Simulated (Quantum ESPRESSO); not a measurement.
# CaO (Lime): a worked LO-TO splitting

Aim: work out the LO frequency and the static dielectric constant of CaO (Lime) from one linear-response run, then check them.

Program: Quantum ESPRESSO 7.5. Level of theory: DFT LDA, scalar-relativistic, plane waves, PseudoDojo norm-conserving pseudopotentials. Results are calculated unless marked as measured.

## (1) Set-up

It takes space group Fm-3m (No. 225, cubic). Conventional cell: a = 4.704 Å, b = 4.704 Å, c = 4.704 Å, α = 90.00°, β = 90.00°, γ = 90.00°. Ca has 6 O at 2.35 Å nearest. O has 6 Ca at 2.35 Å nearest. Farther neighbours and most contacts between anions are not listed.

This is the cell after its relaxation at this level of theory, not the database cell from which that began.

## (2) What the response run gave

A linear-response run on the relaxed cell, with the response to an electric field; only its zone-centre results are used. Cutoff 84 Ry, k mesh 8×8×8.

The log of the run:

```text
[banners, grids, parts of the stress and lines that vanish by symmetry left out]
Program PHONON v.7.5
     Reading xml data from directory:

[...]
Exchange-correlation= PW
                           (   1   4   0   0   0   0   0)
[...]
(   8 q-points):
[...]
kinetic-energy cut-off    =      84.0000  Ry
     charge density cut-off    =     336.0000  Ry
     convergence threshold     =      1.0E-18
[...]
Exchange-correlation= PW
                           (   1   4   0   0   0   0   0)
[...]
q = (   0.0000000   0.0000000   0.0000000 )
     49 Sym.Ops. (with q -> -q+G )
     G cutoff =  672.5658  (  18197 G-vectors)     FFT grid: ( 40, 40, 40)
     number of k points=    29
[...]
Mode symmetry, O_h (m-3m)  point group:
[...]
Dielectric constant
[...]
End of electric fields calculation
          Dielectric constant in cartesian axis
          (       3.869319635      -0.000000000       0.000000000 )
          (       0.000000000       3.869319635       0.000000000 )
          (       0.000000000      -0.000000000       3.869319635 )
          Effective charges (d Force / dE) in cartesian axis without acoustic sum rule applied (asr)
           atom    1  Ca    Mean Z*:        2.37862
      Ex  (        2.37862       -0.00000        0.00000 )
      Ey  (       -0.00000        2.37862       -0.00000 )
      Ez  (       -0.00000       -0.00000        2.37862 )
           atom    2  O     Mean Z*:       -2.37852
      Ex  (       -2.37852       -0.00000       -0.00000 )
      Ey  (       -0.00000       -2.37852       -0.00000 )
      Ez  (       -0.00000        0.00000       -2.37852 )
          Effective charges Sum: Mean:        0.00009
[...]
Effective charges (d Force / dE) in cartesian axis with asr applied:
           atom    1  Ca    Mean Z*:        2.37857
[...]
atom    2  O     Mean Z*:       -2.37857
[...]
Representation #   1 modes #   1   2   3
[...]
End of self-consistent calculation
     Convergence has been achieved
     Representation #   2 modes #   4   5   6
[...]
End of self-consistent calculation
     Convergence has been achieved
[...]
Dielectric constant in cartesian axis
          (       3.869319635      -0.000000000       0.000000000 )
          (       0.000000000       3.869319635       0.000000000 )
          (       0.000000000      -0.000000000       3.869319635 )
          Effective charges (d Force / dE) in cartesian axis without acoustic sum rule applied (asr)
           atom    1  Ca    Mean Z*:        2.37862
[...]
Mode symmetry, C_s (m)     point group:
[...]
q = (    0.750000000  -0.250000000   0.750000000 )
[...]
Mode symmetry, C_s (m)     point group:
     freq (   1-   1) =        200.1  [cm-1]   --> A''
     freq (   2-   2) =        236.6  [cm-1]   --> A'
     freq (   3-   3) =        318.4  [cm-1]   --> A''
     freq (   4-   4) =        320.3  [cm-1]   --> A'
     freq (   5-   5) =        342.4  [cm-1]   --> A'
     freq (   6-   6) =        439.7  [cm-1]   --> A'
[...]
Mode symmetry, C_2v (mm2)  point group:
[...]
q = (    0.500000000   0.000000000   0.500000000 )
[...]
Mode symmetry, C_2v (mm2)  point group:
     freq (   1-   1) =        187.2  [cm-1]   --> B_1  D_3  S_3
     freq (   2-   2) =        226.6  [cm-1]   --> B_2  D_4  S_4
     freq (   3-   3) =        307.7  [cm-1]   --> A_1  D_1  S_1
     freq (   4-   4) =        323.8  [cm-1]   --> B_1  D_3  S_3
     freq (   5-   5) =        332.5  [cm-1]   --> B_2  D_4  S_4
     freq (   6-   6) =        479.6  [cm-1]   --> A_1  D_1  S_1
[...]
Mode symmetry, D_4h(4/mmm) point group:
[...]
Convergence has been achieved
[...]
Convergence has been achieved
[...]
Convergence has been achieved
[...]
Convergence has been achieved
[...]
q = (    0.000000000  -1.000000000   0.000000000 )
[...]
freq (    5) =       9.431085 [THz] =     314.587149 [cm-1]
     freq (    6) =      11.796551 [THz] =     393.490593 [cm-1]
[...]
Mode symmetry, D_4h(4/mmm) point group:
     freq (   1-   2) =        205.3  [cm-1]   --> E_u  X_5' M_5'
     freq (   3-   3) =        312.0  [cm-1]   --> A_2u X_4' M_4'
     freq (   4-   5) =        314.6  [cm-1]   --> E_u  X_5' M_5'
     freq (   6-   6) =        393.5  [cm-1]   --> A_2u X_4' M_4'
[...]
Mode symmetry, D_2d (-42m) point group:
[...]
Representation #   1 mode #   1
[...]
Convergence has been achieved
     Representation #   2 mode #   2
[...]
Convergence has been achieved
     Representation #   3 modes #   3   4
[...]
End of self-consistent calculation
     Convergence has been achieved
     Representation #   4 modes #   5   6
[...]
End of self-consistent calculation
     Convergence has been achieved
[...]
q = (   -0.500000000  -1.000000000   0.000000000 )
[...]
freq (    1) =       7.533973 [THz] =     251.306299 [cm-1]
     freq (    2) =       8.277391 [THz] =     276.104052 [cm-1]
     freq (    3) =       8.277391 [THz] =     276.104052 [cm-1]
     freq (    4) =      10.590068 [THz] =     353.246651 [cm-1]
     freq (    5) =      10.590068 [THz] =     353.246651 [cm-1]
     freq (    6) =      11.188639 [THz] =     373.212835 [cm-1]
[...]
Mode symmetry, D_2d (-42m) point group:
     freq (   1-   1) =        251.3  [cm-1]   --> B_2  X_3  W_2
     freq (   2-   3) =        276.1  [cm-1]   --> E    X_5  W_3
     freq (   4-   5) =        353.2  [cm-1]   --> E    X_5  W_3
     freq (   6-   6) =        373.2  [cm-1]   --> A_1  X_1  W_1

   JOB DONE.
```

```tsv
quantity	value
cell volume Ω (Å³)	26.024
mass of Ca (u)	40.078
mass of O (u)	15.999
Born charge of Ca, raw (e)	2.379
Born charge of O, raw (e)	-2.378
ε∞	3.869
ω(TO) after the sum rule (cm⁻¹)	290.9
```

## (3) The calculation

The charges must sum to zero over the cell; taking off their mean, 0.000 e, leaves Z* = 2.379 e on Ca. In the polar mode Ca moves against O, so the reduced mass is μ = 40.08 × 16.00 / 56.08 = 11.434 u.

A longitudinal wave builds up a field that adds to the restoring force: ω(LO)² = ω(TO)² + 4π Z*² / (μ Ω ε∞), in Hartree atomic units. With μ = 20844 electron masses and Ω = 175.62 bohr³ the second term is 5.0194e-06 Ha², or 241782 cm⁻² (1 Ha = 219474.6 cm⁻¹).

So ω(LO) = √(84623 + 241782) = 571.3 cm⁻¹, and by the Lyddane-Sachs-Teller relation ε₀ = ε∞ (ω(LO)/ω(TO))² = 14.92.

## (4) Check against the program

The analysis program adds the same non-analytic term to the full matrix, here for q along (1 0 0).

The log of the run:

```text
[banner, memory and clock lines left out]
Program DYNMAT v.7.5

     Reading Dynamical Matrix from file x.dyn1
     ...Force constants read
     ...epsilon and Z* read

     Polarizability (A^3 units)
     multiply by 0.511132 for Clausius-Mossotti correction
         5.942174    0.000000    0.000000
        -0.000000    5.942174   -0.000000
         0.000000    0.000000    5.942174

     IR activities are in (D/A)^2/amu units

# mode   [cm-1]    [THz]      IR
    1      0.00    0.0000    0.0000
    2      0.00    0.0000    0.0000
    3      0.00    0.0000    0.0000
    4    290.90    8.7211   11.4153
    5    290.90    8.7211   11.4153
    6    571.32   17.1278   11.4153
```

ε₀ comes from the program's run without a direction of q.

```tsv
quantity	by hand	program
ω(LO) (cm⁻¹)	571.3	571.3
ε₀	14.92	14.92
```

## (5) Summary of results

| Item | Value |
| --- | --- |
| TO mode | 290.9 cm⁻¹ |
| LO mode | 571.3 cm⁻¹ |
| static dielectric constant | 14.92 |

The LO mode of CaO (Lime) lies at 571 cm⁻¹, 280 cm⁻¹ above the TO mode; the formula meets the program within 0.1 cm⁻¹, as it must for a cubic crystal with one polar mode. ω(LO)² − ω(TO)² goes with Z*²/ε∞: an error of 5 % in ε∞ would move the LO mode by 10.2 cm⁻¹, and semilocal functionals tend to overestimate ε∞. These are harmonic values at zero temperature, at the volume of this functional, for the structure held cubic; stability elsewhere in the zone is no part of this calculation.

Measured cost of this study's runs, whether or not they are used above (LDA, CaO, 2 atoms, k-mesh 8×8×8, cutoff 84 Ry), on shared hosts:

| program | run | q-mesh | hardware | runs | wall time |
| --- | --- | --- | --- | --- | --- |
| Quantum ESPRESSO's pw.x | SCF | – | 4 MPI ranks of Arm Neoverse V1 | 1 | 6.7 s |
| Quantum ESPRESSO's ph.x | phonons by linear response | 4×4×4 | 4 MPI ranks of Arm Neoverse V1 | 1 | 33 min |
| Quantum ESPRESSO's dynmat.x | zone-centre modes, IR and Raman | – | 1 thread of Arm Neoverse V1 | 2 | 0.46 s each |

Each time is that of one step. Some steps read the files of earlier runs, which need not all be listed here.

[Host names and launcher messages were left out of these logs when they were recorded.]

[Logs are printed without paths, hosts, clocks, repeated set-up lines and the standing remarks that a program may print on its own settings, such as how far it seeks lower states.]

[Hosts, paths, dates, database ids (printed as entryN), source tags and the programs' standing remarks are cut or masked in the printed files.]
